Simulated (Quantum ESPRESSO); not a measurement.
# Core-hole calculation of the O K edge in AlBiO3 (R3c)

Aim: the near-edge shape at the O K edge of AlBiO3 (R3c), and what the core hole does to it.

Method: X-ray absorption near-edge structure, plane-wave PAW PBEsol, one-electron final states by a Lanczos continued fraction, without spin-orbit coupling, in Quantum ESPRESSO 7.5.

This is a report of a sequence of runs, with most program output left out.

**1. Set-up**

It takes space group R3c (No. 161, trigonal). Conventional cell: a = 5.375 Å, b = 5.375 Å, c = 13.393 Å, α = 90.00°, β = 90.00°, γ = 120.00°. Bi has 6 O at 2.25 to 2.60 Å nearest. Al has 6 O at 1.85 to 2.00 Å nearest. Nearest to O lie 2 Al at 1.85 to 2.00 Å and 2 Bi at 2.25 to 2.60 Å. Farther neighbours and most contacts between anions are not listed.

As a file:

```cif
data_structure
_symmetry_space_group_name_H-M 'R3c:H'
_symmetry_Int_Tables_number 161
_cell_length_a 5.3755
_cell_length_b 5.3755
_cell_length_c 13.3934
_cell_angle_alpha 90.000
_cell_angle_beta 90.000
_cell_angle_gamma 120.000
_cell_volume 335.16
loop_
_atom_site_label
_atom_site_type_symbol
_atom_site_symmetry_multiplicity
_atom_site_Wyckoff_symbol
_atom_site_fract_x
_atom_site_fract_y
_atom_site_fract_z
_atom_site_occupancy
Bi1 Bi 6 a 0.33333 0.66667 0.16667 1
Al1 Al 6 a 0.66667 0.33333 0.05553 1
O1 O 18 b 0.86593 0.18937 0.12477 1
```

**2. Ground state of the crystal**

The ground state comes first: it tells whether the system has a gap, which decides how the excited electron is treated.

The PAW data sets are made with ld1.x, with reconstruction data.

scf.in reads:

```
&control
   calculation='scf', prefix='x', pseudo_dir='../pp', outdir='tmp', tprnfor=.true.
/
&system
   ibrav=0, nat=10, ntyp=4, nbnd=44
   ecutwfc=50, ecutrho=510
   occupations='smearing', smearing='mv', degauss=0.015
/
&electrons
   conv_thr=1.0e-07, electron_maxstep=120
   mixing_beta=0.5
/
ATOMIC_SPECIES
Bi 1.0 Bi.pbesol-dn-kjpaw.UPF
Al 1.0 Al.pbesol-nl-kjpaw.UPF
O3 1.0 O.pbesol-n-kjpaw.UPF
O 1.0 O.pbesol-n-kjpaw.UPF
CELL_PARAMETERS angstrom
  2.68772894 1.55176102 4.46445000
  -2.68772894 1.55176102 4.46445000
  0.00000000 -3.10352205 4.46445000
ATOMIC_POSITIONS crystal
Bi   0.50000000 0.50000000 0.50000000
Bi   0.00000000 0.00000000 0.00000000
Al   0.27780000 0.27780000 0.27780000
Al   0.77780000 0.77780000 0.77780000
O3   0.06460000 0.55180000 0.00930000
O    0.55180000 0.00930000 0.06460000
O    0.00930000 0.06460000 0.55180000
O    0.50930000 0.05180000 0.56460000
O    0.56460000 0.50930000 0.05180000
O    0.05180000 0.56460000 0.50930000
K_POINTS automatic
6 6 6 0 0 0
```

Command:

```bash
> OMP_NUM_THREADS=1 mpirun --oversubscribe --bind-to none -np 4 pw.x -nk 4 -in scf.in > scf.out
```

Elapsed: 1.9 min, on 4 MPI ranks of Intel Xeon 6975P-C (Granite Rapids), shared host; peak memory 0.32 GiB; 7.4 min of CPU time.

Absorbing atoms carry a label of their own (element plus a letter or digit), as the spectrum program needs them as separate species.

The mesh shows a gap of 2.84 eV, so the hole is first treated in a charged cell, without the excited electron.

**3. Spectrum without a core hole, O atom 5**

Without a hole the spectrum is the empty density of states of the right symmetry on the absorber, weighted by matrix elements. It needs only the small cell and serves as the baseline.

The absorber has 1 Al at 1.85 Å, 1 Al at 2.00 Å and 1 Bi at 2.25 Å (distorted T-shaped, site symmetry 1).

xspectra.in reads:

```
&input_xspectra
   calculation='xanes_dipole', edge='K'
   prefix='x', outdir='tmp', xiabs=3, xe0=11.9197
   xonly_plot=.false., x_save_file='xanes.sav'
   xniter=3000, xcheck_conv=20, xerror=0.005
   xcoordcrys=.false., xepsilon(1)=1, xepsilon(2)=0, xepsilon(3)=0
/
&plot
   xnepoint=413, xemin=-10, xemax=45, terminator=.true., cut_occ_states=.true.
   xgamma=0.4
/
&pseudos
   filecore='../O.wfc'
/
&cut_occ
   cut_desmooth=0.1, cut_stepl=0.05, cut_stepu=0.05, cut_ierror=1e-5
/
5 5 5 0 0 0
```

Command:

```bash
> OMP_NUM_THREADS=1 mpirun --oversubscribe --bind-to none -np 4 xspectra.x -nk 4 -in xspectra.in > xspectra.out
```

Run time: 1.9 min. Hardware: 4 MPI ranks; peak memory 0.22 GiB.

The O K spectrum, O atom 5, no core hole (energy from the lowest empty level; intensity scaled to a mean of 1 over the first 20 eV; the points at xe0, where the cut of filled states can leave a spike, are interpolated; polarised curves are means over the symmetry-equivalent atoms):

```csv
E (eV),isotropic,ε ⊥ c,ε ∥ c
-2.0,0.05,0.05,0.05
-1.5,0.06,0.06,0.06
-1.0,0.07,0.07,0.08
-0.5,0.10,0.10,0.11
0.0,0.17,0.16,0.18
0.5,0.31,0.30,0.32
1.0,0.58,0.56,0.61
1.5,0.78,0.77,0.79
2.0,1.11,1.11,1.12
2.5,1.60,1.60,1.60
3.0,2.00,1.94,2.11
3.5,1.71,1.57,1.98
4.0,1.13,0.99,1.42
4.5,0.57,0.50,0.72
5.0,0.38,0.34,0.46
5.5,0.39,0.36,0.46
6.0,0.42,0.39,0.48
6.5,0.63,0.59,0.71
7.0,0.65,0.62,0.71
7.5,0.73,0.69,0.79
8.0,0.72,0.70,0.77
8.5,0.91,0.86,0.99
9.0,1.13,1.08,1.24
9.5,1.39,1.32,1.54
10.0,2.08,2.02,2.20
10.5,2.63,2.65,2.59
11.0,2.00,2.07,1.86
11.5,1.69,1.72,1.64
12.0,1.52,1.52,1.51
12.5,1.42,1.44,1.38
13.0,1.37,1.40,1.32
13.5,1.32,1.34,1.27
14.0,1.07,1.10,0.99
14.5,0.71,0.74,0.65
15.0,0.63,0.67,0.56
15.5,0.73,0.78,0.63
16.0,0.64,0.67,0.58
16.5,0.62,0.63,0.60
17.0,0.62,0.63,0.60
17.5,0.63,0.66,0.56
18.0,0.66,0.70,0.59
18.5,0.67,0.73,0.57
19.0,0.68,0.74,0.56
19.5,0.70,0.75,0.60
20.0,0.73,0.76,0.67
20.5,0.73,0.75,0.68
21.0,0.75,0.78,0.69
21.5,0.71,0.74,0.67
22.0,0.62,0.65,0.56
22.5,0.60,0.63,0.55
23.0,0.59,0.61,0.55
23.5,0.64,0.66,0.60
24.0,0.72,0.75,0.66
24.5,0.70,0.73,0.65
25.0,0.71,0.72,0.70
25.5,0.70,0.68,0.73
26.0,0.69,0.66,0.76
26.5,0.59,0.53,0.69
27.0,0.55,0.48,0.69
27.5,0.56,0.51,0.66
28.0,0.60,0.58,0.64
28.5,0.60,0.58,0.64
29.0,0.65,0.61,0.72
29.5,0.74,0.69,0.84
30.0,0.77,0.72,0.88
30.5,0.78,0.73,0.87
31.0,0.67,0.63,0.74
31.5,0.58,0.56,0.63
32.0,0.54,0.51,0.60
```

Main maxima below 24 eV (height): 3.0 eV (2.00), 7.4 eV (0.74), 10.5 eV (2.66), 15.4 eV (0.74) and 21.2 eV (0.76). A K edge sees empty p states on the absorber.

**4. Another broadening**

The final state's lifetime shortens with energy, so measured features broaden above the edge; the saved Lanczos coefficients are redrawn with a width that grows.

xspectra_plot.in reads:

```
&input_xspectra
   calculation='xanes_dipole', edge='K'
   prefix='x', outdir='tmp', xiabs=3, xe0=11.9197
   xonly_plot=.true., x_save_file='xanes.sav'
   xniter=3000, xcheck_conv=20, xerror=0.005
   xcoordcrys=.false., xepsilon(1)=1, xepsilon(2)=0, xepsilon(3)=0
/
&plot
   xnepoint=413, xemin=-10, xemax=45, terminator=.true., cut_occ_states=.true.
   gamma_mode='variable', gamma_energy(1)=4, gamma_energy(2)=25, gamma_value(1)=0.3, gamma_value(2)=2.5
/
&pseudos
   filecore='../O.wfc'
/
&cut_occ
   cut_desmooth=0.1, cut_stepl=0.05, cut_stepu=0.05, cut_ierror=1e-5
/
5 5 5 0 0 0
```

Command:

```bash
> OMP_NUM_THREADS=1 xspectra.x -in xspectra_plot.in > xspectra_plot.out
```

The job ended after 5.5 s (1 MPI rank; peak memory 0.05 GiB).

With a Lorentzian half width 0.3 eV up to 4 eV, rising linearly to 2.5 eV at 25 eV (counted from xe0, 1.4 eV below the zero used here), the maxima are 3.0 eV (2.15) and 10.5 eV (1.77).

**5. Cell without a hole, the energy reference**

The photon energy needs a difference of total energies, so the cell and mesh of the coming hole run are first run without a hole.

scf.in reads:

```
&control
   calculation='scf', prefix='x', pseudo_dir='../pp', outdir='tmp', tprnfor=.true.
/
&system
   ibrav=0, nat=10, ntyp=3, nbnd=40
   ecutwfc=50, ecutrho=510
   occupations='fixed'
/
&electrons
   conv_thr=1.0e-07, electron_maxstep=120
   mixing_beta=0.5
/
ATOMIC_SPECIES
Bi 1.0 Bi.pbesol-dn-kjpaw.UPF
Al 1.0 Al.pbesol-nl-kjpaw.UPF
O 1.0 O.pbesol-n-kjpaw.UPF
CELL_PARAMETERS angstrom
  -5.37545787 0.00000000 0.00000000
  2.68772894 -4.65528307 0.00000000
  2.68772894 1.55176102 4.46445000
ATOMIC_POSITIONS crystal
Bi   0.00000000 0.50000000 0.50000000
Bi   0.00000000 0.00000000 0.00000000
Al   0.55560000 0.27780000 0.83340000
Al   0.55560000 0.77780000 0.33340000
O    0.56110000 0.00930000 0.62570000
O    0.07390000 0.06460000 0.62570000
O    0.61640000 0.55180000 0.62570000
O    0.61640000 0.56460000 0.12570000
O    0.56110000 0.05180000 0.12570000
O    0.07390000 0.50930000 0.12570000
K_POINTS automatic
5 5 5 0 0 0
```

Command:

```bash
> OMP_NUM_THREADS=1 mpirun --oversubscribe --bind-to none -np 4 pw.x -nk 4 -in scf.in > scf.out
```

The job ended after 28 s (4 MPI ranks; peak memory 0.26 GiB; 1.8 min of CPU time).

Reference energy: -1196908.109 eV with the cores included.

**6. The atom with a core hole**

The frozen core must hold the hole, so the absorber gets a data set of its own.

O.pbesol-n-kjpaw-1sch.ld1.in reads:

```
&input
   title='O', zed=8., rel=1, iswitch=3, dft='PBESOL',
   config='1s1 2s2 2p5'
/
&inputp
   file_pseudopw='O.pbesol-n-kjpaw-1sch.UPF', author='',
   lpaw=.true.,
   pseudotype=3,
   lloc=-1,
   rcloc=1.1,
   which_augfun='PSQ',
   rmatch_augfun_nc=.true.,
   nlcc=.true.,
   new_core_ps=.true.,
   rcore=0.7,
   tm=.true.,
   zval=7,
   lgipaw_reconstruction=.true., use_paw_as_gipaw=.true.
/
4
2S  1  0  2.00  0.00  1.00  1.30  0.0
2S  1  0  0.00  1.00  1.00  1.30  0.0
2P  2  1  5.00  0.00  0.90  1.35  0.0
2P  2  1  0.00  0.05  0.90  1.35  0.0
```

Command:

```bash
> ld1.x < O.pbesol-n-kjpaw-1sch.ld1.in > O.pbesol-n-kjpaw-1sch.ld1.out
```

Run time: 0.78 s. Hardware: 1 MPI rank; peak memory 0.12 GiB.

Removing the core electron and adding it to the valence shell costs the free atom 532.9 eV.

**7. Cell with FCH, O atom 5**

The holes are 5.4 Å apart. The excited electron is left out and a uniform background balances the charge.

Edit scf.in of step 5 so:

```diff
@@ -4,5 +4,6 @@
 &system
-   ibrav=0, nat=10, ntyp=3, nbnd=40
+   ibrav=0, nat=10, ntyp=4, nbnd=40
    ecutwfc=50, ecutrho=510
    occupations='fixed'
+   tot_charge=1
 /
@@ -15,2 +16,3 @@
 Al 1.0 Al.pbesol-nl-kjpaw.UPF
+O0 1.0 O.pbesol-n-kjpaw-1sch.UPF
 O 1.0 O.pbesol-n-kjpaw.UPF
@@ -25,3 +27,3 @@
 Al   0.55560000 0.77780000 0.33340000
-O    0.56110000 0.00930000 0.62570000
+O0   0.56110000 0.00930000 0.62570000
 O    0.07390000 0.06460000 0.62570000
```

Command:

```bash
> OMP_NUM_THREADS=1 mpirun --oversubscribe --bind-to none -np 4 pw.x -nk 4 -in scf.in > scf.out
```

Wall time 64 s (4 MPI ranks); peak memory 0.29 GiB; 4.2 min of CPU time.

Energy with the hole: -1196384.621 eV, cores included.

**8. Spectrum with FCH, O atom 5**

The Lanczos recursion gives the spectrum without computing empty bands; each polarisation needs a run of its own on the full k mesh. xe0 is set between filled and empty states, and states below it are cut. The file of filecore holds the core orbital, taken from the hole-free data set.

Edit xspectra.in of step 3 so:

```diff
@@ -2,3 +2,3 @@
    calculation='xanes_dipole', edge='K'
-   prefix='x', outdir='tmp', xiabs=3, xe0=11.9197
+   prefix='x', outdir='tmp', xiabs=3, xe0=12.0368
    xonly_plot=.false., x_save_file='xanes.sav'
@@ -17,2 +17,2 @@
 /
-5 5 5 0 0 0
+6 6 6 0 0 0
```

xspectra_1.in, as its differences from xspectra.in of step 8:

```diff
@@ -5,3 +5,3 @@
    xniter=3000, xcheck_conv=20, xerror=0.005
-   xcoordcrys=.false., xepsilon(1)=1, xepsilon(2)=0, xepsilon(3)=0
+   xcoordcrys=.false., xepsilon(1)=0, xepsilon(2)=1, xepsilon(3)=0
 /
```

xspectra_2.in, as its differences from xspectra_1.in of step 8:

```diff
@@ -5,3 +5,3 @@
    xniter=3000, xcheck_conv=20, xerror=0.005
-   xcoordcrys=.false., xepsilon(1)=0, xepsilon(2)=1, xepsilon(3)=0
+   xcoordcrys=.false., xepsilon(1)=0, xepsilon(2)=0, xepsilon(3)=1
 /
```

Command:

```bash
> OMP_NUM_THREADS=1 mpirun --oversubscribe --bind-to none -np 4 xspectra.x -nk 4 -in xspectra.in > xspectra.out
```

The job ended after 2.8 min (4 MPI ranks; peak memory 0.23 GiB; 11 min of CPU time).

The O K spectrum, O atom 5, full core hole (charged cell) (energy from the lowest empty level; intensity scaled to a mean of 1 over the first 20 eV; the points at xe0, where the cut of filled states can leave a spike, are interpolated; polarised curves are means over the symmetry-equivalent atoms):

```csv
E (eV),isotropic,ε ⊥ c,ε ∥ c
-2.0,0.06,0.06,0.06
-1.5,0.08,0.07,0.09
-1.0,0.11,0.10,0.12
-0.5,0.16,0.15,0.19
0.0,0.31,0.28,0.36
0.5,0.66,0.60,0.79
1.0,1.08,1.02,1.21
1.5,1.49,1.41,1.64
2.0,1.67,1.58,1.85
2.5,1.14,1.09,1.25
3.0,0.75,0.72,0.80
3.5,0.58,0.57,0.60
4.0,0.46,0.44,0.51
4.5,0.51,0.48,0.59
5.0,0.68,0.64,0.78
5.5,0.87,0.81,1.00
6.0,1.10,1.05,1.20
6.5,1.37,1.36,1.40
7.0,1.28,1.28,1.30
7.5,1.06,1.03,1.10
8.0,1.40,1.36,1.48
8.5,1.84,1.77,1.97
9.0,2.04,2.01,2.10
9.5,2.34,2.34,2.36
10.0,2.04,2.11,1.89
10.5,1.56,1.65,1.38
11.0,1.33,1.40,1.19
11.5,1.19,1.23,1.12
12.0,1.12,1.16,1.05
12.5,0.97,1.02,0.89
13.0,0.87,0.90,0.80
13.5,0.79,0.83,0.71
14.0,0.60,0.63,0.54
14.5,0.49,0.51,0.43
15.0,0.53,0.57,0.46
15.5,0.56,0.60,0.49
16.0,0.55,0.56,0.51
16.5,0.54,0.55,0.53
17.0,0.57,0.59,0.52
17.5,0.63,0.68,0.54
18.0,0.71,0.77,0.60
18.5,0.70,0.75,0.60
19.0,0.69,0.72,0.62
19.5,0.71,0.74,0.67
20.0,0.76,0.76,0.75
20.5,0.76,0.76,0.75
21.0,0.71,0.72,0.69
21.5,0.65,0.68,0.60
22.0,0.62,0.64,0.58
22.5,0.63,0.63,0.61
23.0,0.68,0.70,0.64
23.5,0.74,0.78,0.66
24.0,0.79,0.80,0.75
24.5,0.74,0.72,0.77
25.0,0.68,0.65,0.75
25.5,0.68,0.62,0.79
26.0,0.62,0.55,0.75
26.5,0.55,0.47,0.71
27.0,0.56,0.47,0.73
27.5,0.62,0.56,0.73
28.0,0.68,0.65,0.74
28.5,0.69,0.66,0.75
29.0,0.75,0.71,0.82
29.5,0.81,0.76,0.91
30.0,0.77,0.72,0.86
30.5,0.69,0.65,0.75
31.0,0.61,0.59,0.65
31.5,0.54,0.52,0.59
32.0,0.50,0.48,0.56
```

Main maxima below 24 eV (height): 1.9 eV (1.69), 6.7 eV (1.42), 9.5 eV (2.34), 20.2 eV (0.76) and 23.9 eV (0.79). 

The hole costs E(hole) − E(ground) = 523.49 eV, and the lowest empty level of the hole cell lies at 13.50 eV, which puts the zero at 536.99 eV. One term is added: -8.91 eV, since the hole is spin-paired here and a spin-polarised one costs that much less in the free atom (computed apart). The photon energy is then 528.08 eV. The functional and the charged cell's background leave an error in such absolute values: in the free atom PBEsol prices this hole 2.1 eV below PBE (computed apart), and PBE is itself good to a few eV.

**9. Another broadening**

Edit xspectra_plot.in of step 4 so:

```diff
@@ -2,3 +2,3 @@
    calculation='xanes_dipole', edge='K'
-   prefix='x', outdir='tmp', xiabs=3, xe0=11.9197
+   prefix='x', outdir='tmp', xiabs=3, xe0=12.0368
    xonly_plot=.true., x_save_file='xanes.sav'
@@ -17,2 +17,2 @@
 /
-5 5 5 0 0 0
+6 6 6 0 0 0
```

Command:

```bash
> OMP_NUM_THREADS=1 xspectra.x -in xspectra_plot.in > xspectra_plot.out
```

Run time: 7.8 s. Hardware: 1 MPI rank; peak memory 0.05 GiB.

With a Lorentzian half width 0.3 eV up to 4 eV, rising linearly to 2.5 eV at 25 eV (counted from xe0, 1.5 eV below the zero used here), the maxima are 1.9 eV (1.91), 6.7 eV (1.26), 9.4 eV (1.79) and 19.8 eV (0.69).

**10. Another broadening**

The saved Lanczos coefficients are redrawn with another constant width, to see how the features depend on it.

Edit xspectra_plot.in of step 9 so:

```diff
@@ -9,3 +9,3 @@
    xnepoint=413, xemin=-10, xemax=45, terminator=.true., cut_occ_states=.true.
-   gamma_mode='variable', gamma_energy(1)=4, gamma_energy(2)=25, gamma_value(1)=0.3, gamma_value(2)=2.5
+   xgamma=0.15
 /
```

Elapsed: 7.6 s, on 1 MPI rank; peak memory 0.05 GiB.

With a Lorentzian half width 0.15 eV, the maxima are 2.0 eV (2.31), 5.9 eV (1.22), 6.6 eV (1.69), 6.8 eV (1.81), 8.6 eV (2.03) and 9.4 eV (2.79).

**11. Spectrum with FCH, other settings, O atom 5**

Another set-up is tried: k mesh from sound to 1×1×1.

Edit xspectra.in of step 8 so:

```diff
@@ -17,2 +17,2 @@
 /
-6 6 6 0 0 0
+1 1 1 0 0 0
```

Command:

```bash
> OMP_NUM_THREADS=1 mpirun --oversubscribe --bind-to none -np 4 xspectra.x -in xspectra.in > xspectra.out
```

Run time: 8.6 s. Hardware: 4 MPI ranks; peak memory 0.19 GiB; 31 s of CPU time.

The run finished. A setting was moved off its sound value on purpose, so it serves as a test and not as the result.

The fault put into the input: the spectrum is summed over the zone centre alone.

Against the first run the r.m.s. difference is 66 %. The highest intensity below 16 eV goes from 9.5 eV (2.34) to 9.6 eV (3.47).

```csv
E (eV),first run,this run
-2.0,0.06,0.04
-0.5,0.16,0.08
1.0,1.08,0.23
2.5,1.14,2.94
4.0,0.46,0.86
5.5,0.87,0.32
7.0,1.28,0.48
8.5,1.84,1.13
10.0,2.04,2.22
11.5,1.19,0.35
13.0,0.87,1.23
14.5,0.49,0.96
16.0,0.55,0.53
17.5,0.63,0.68
19.0,0.69,0.90
20.5,0.76,1.28
22.0,0.62,0.48
23.5,0.74,0.52
25.0,0.68,1.76
26.5,0.55,0.96
28.0,0.68,0.34
29.5,0.81,0.22
31.0,0.61,0.21
```

**12. Cell with XCH, O atom 5**

The holes are 5.4 Å apart. The excited electron is kept in the cell, where it fills the lowest empty states and screens the hole.

Changed against the first core-hole run: core hole to XCH.

Edit scf.in of step 7 so:

```diff
@@ -4,6 +4,5 @@
 &system
-   ibrav=0, nat=10, ntyp=4, nbnd=40
+   ibrav=0, nat=10, ntyp=4, nbnd=45
    ecutwfc=50, ecutrho=510
-   occupations='fixed'
-   tot_charge=1
+   occupations='smearing', smearing='gaussian', degauss=0.003
 /
```

Command:

```bash
> OMP_NUM_THREADS=1 mpirun --oversubscribe --bind-to none -np 4 pw.x -nk 4 -in scf.in > scf.out
```

Wall time 63 s (4 MPI ranks); peak memory 0.29 GiB; 4.2 min of CPU time.

Energy with the hole: -1196370.589 eV, cores included.

**13. Spectrum with XCH, O atom 5**

Changed against the first core-hole run: core hole to XCH.

Edit xspectra.in of step 11 so:

```diff
@@ -2,3 +2,3 @@
    calculation='xanes_dipole', edge='K'
-   prefix='x', outdir='tmp', xiabs=3, xe0=12.0368
+   prefix='x', outdir='tmp', xiabs=3, xe0=11.9847
    xonly_plot=.false., x_save_file='xanes.sav'
@@ -17,2 +17,2 @@
 /
-1 1 1 0 0 0
+6 6 6 0 0 0
```

Command:

```bash
> OMP_NUM_THREADS=1 mpirun --oversubscribe --bind-to none -np 4 xspectra.x -nk 4 -in xspectra.in > xspectra.out
```

The job ended after 2.9 min (4 MPI ranks; peak memory 0.23 GiB).

```csv
E (eV),first run,this run
-2.0,0.06,0.06
-1.0,0.11,0.10
0.0,0.31,0.30
1.0,1.08,1.03
2.0,1.67,1.65
3.0,0.75,0.83
4.0,0.46,0.53
5.0,0.68,0.80
6.0,1.10,1.16
7.0,1.28,1.07
8.0,1.40,1.60
9.0,2.04,2.21
10.0,2.04,1.77
11.0,1.33,1.27
12.0,1.12,1.12
13.0,0.87,0.87
14.0,0.60,0.54
15.0,0.53,0.54
16.0,0.55,0.52
17.0,0.57,0.57
18.0,0.71,0.71
19.0,0.69,0.67
20.0,0.76,0.75
21.0,0.71,0.70
22.0,0.62,0.65
23.0,0.68,0.71
24.0,0.79,0.77
25.0,0.68,0.65
26.0,0.62,0.57
27.0,0.56,0.56
28.0,0.68,0.67
29.0,0.75,0.76
30.0,0.77,0.73
31.0,0.61,0.57
32.0,0.50,0.50
```

The scaled spectrum changes by 7 % r.m.s. The highest intensity below 16 eV goes from 9.5 eV (2.34) to 9.3 eV (2.33).

The photon energy of the zero moves by +0.53 eV.

(Part 1 of 2 ends here.)

[Logs are printed without paths, hosts, clocks, repeated set-up lines and the standing remarks that a program may print on its own settings, such as how far it seeks lower states.]

[Hosts, paths, dates, database ids (printed as entryN), source tags and the programs' standing remarks are cut or masked in the printed files.]

[Lists of maxima count a maximum above −3 eV only where it reaches 4 % of the highest in the window and stands out from its surroundings by 2 % of it (1.5 % where it reaches 55 %); shoulders and weaker maxima are passed over, and of the rest the first, up to two pre-edge ones and the few strongest are named.]
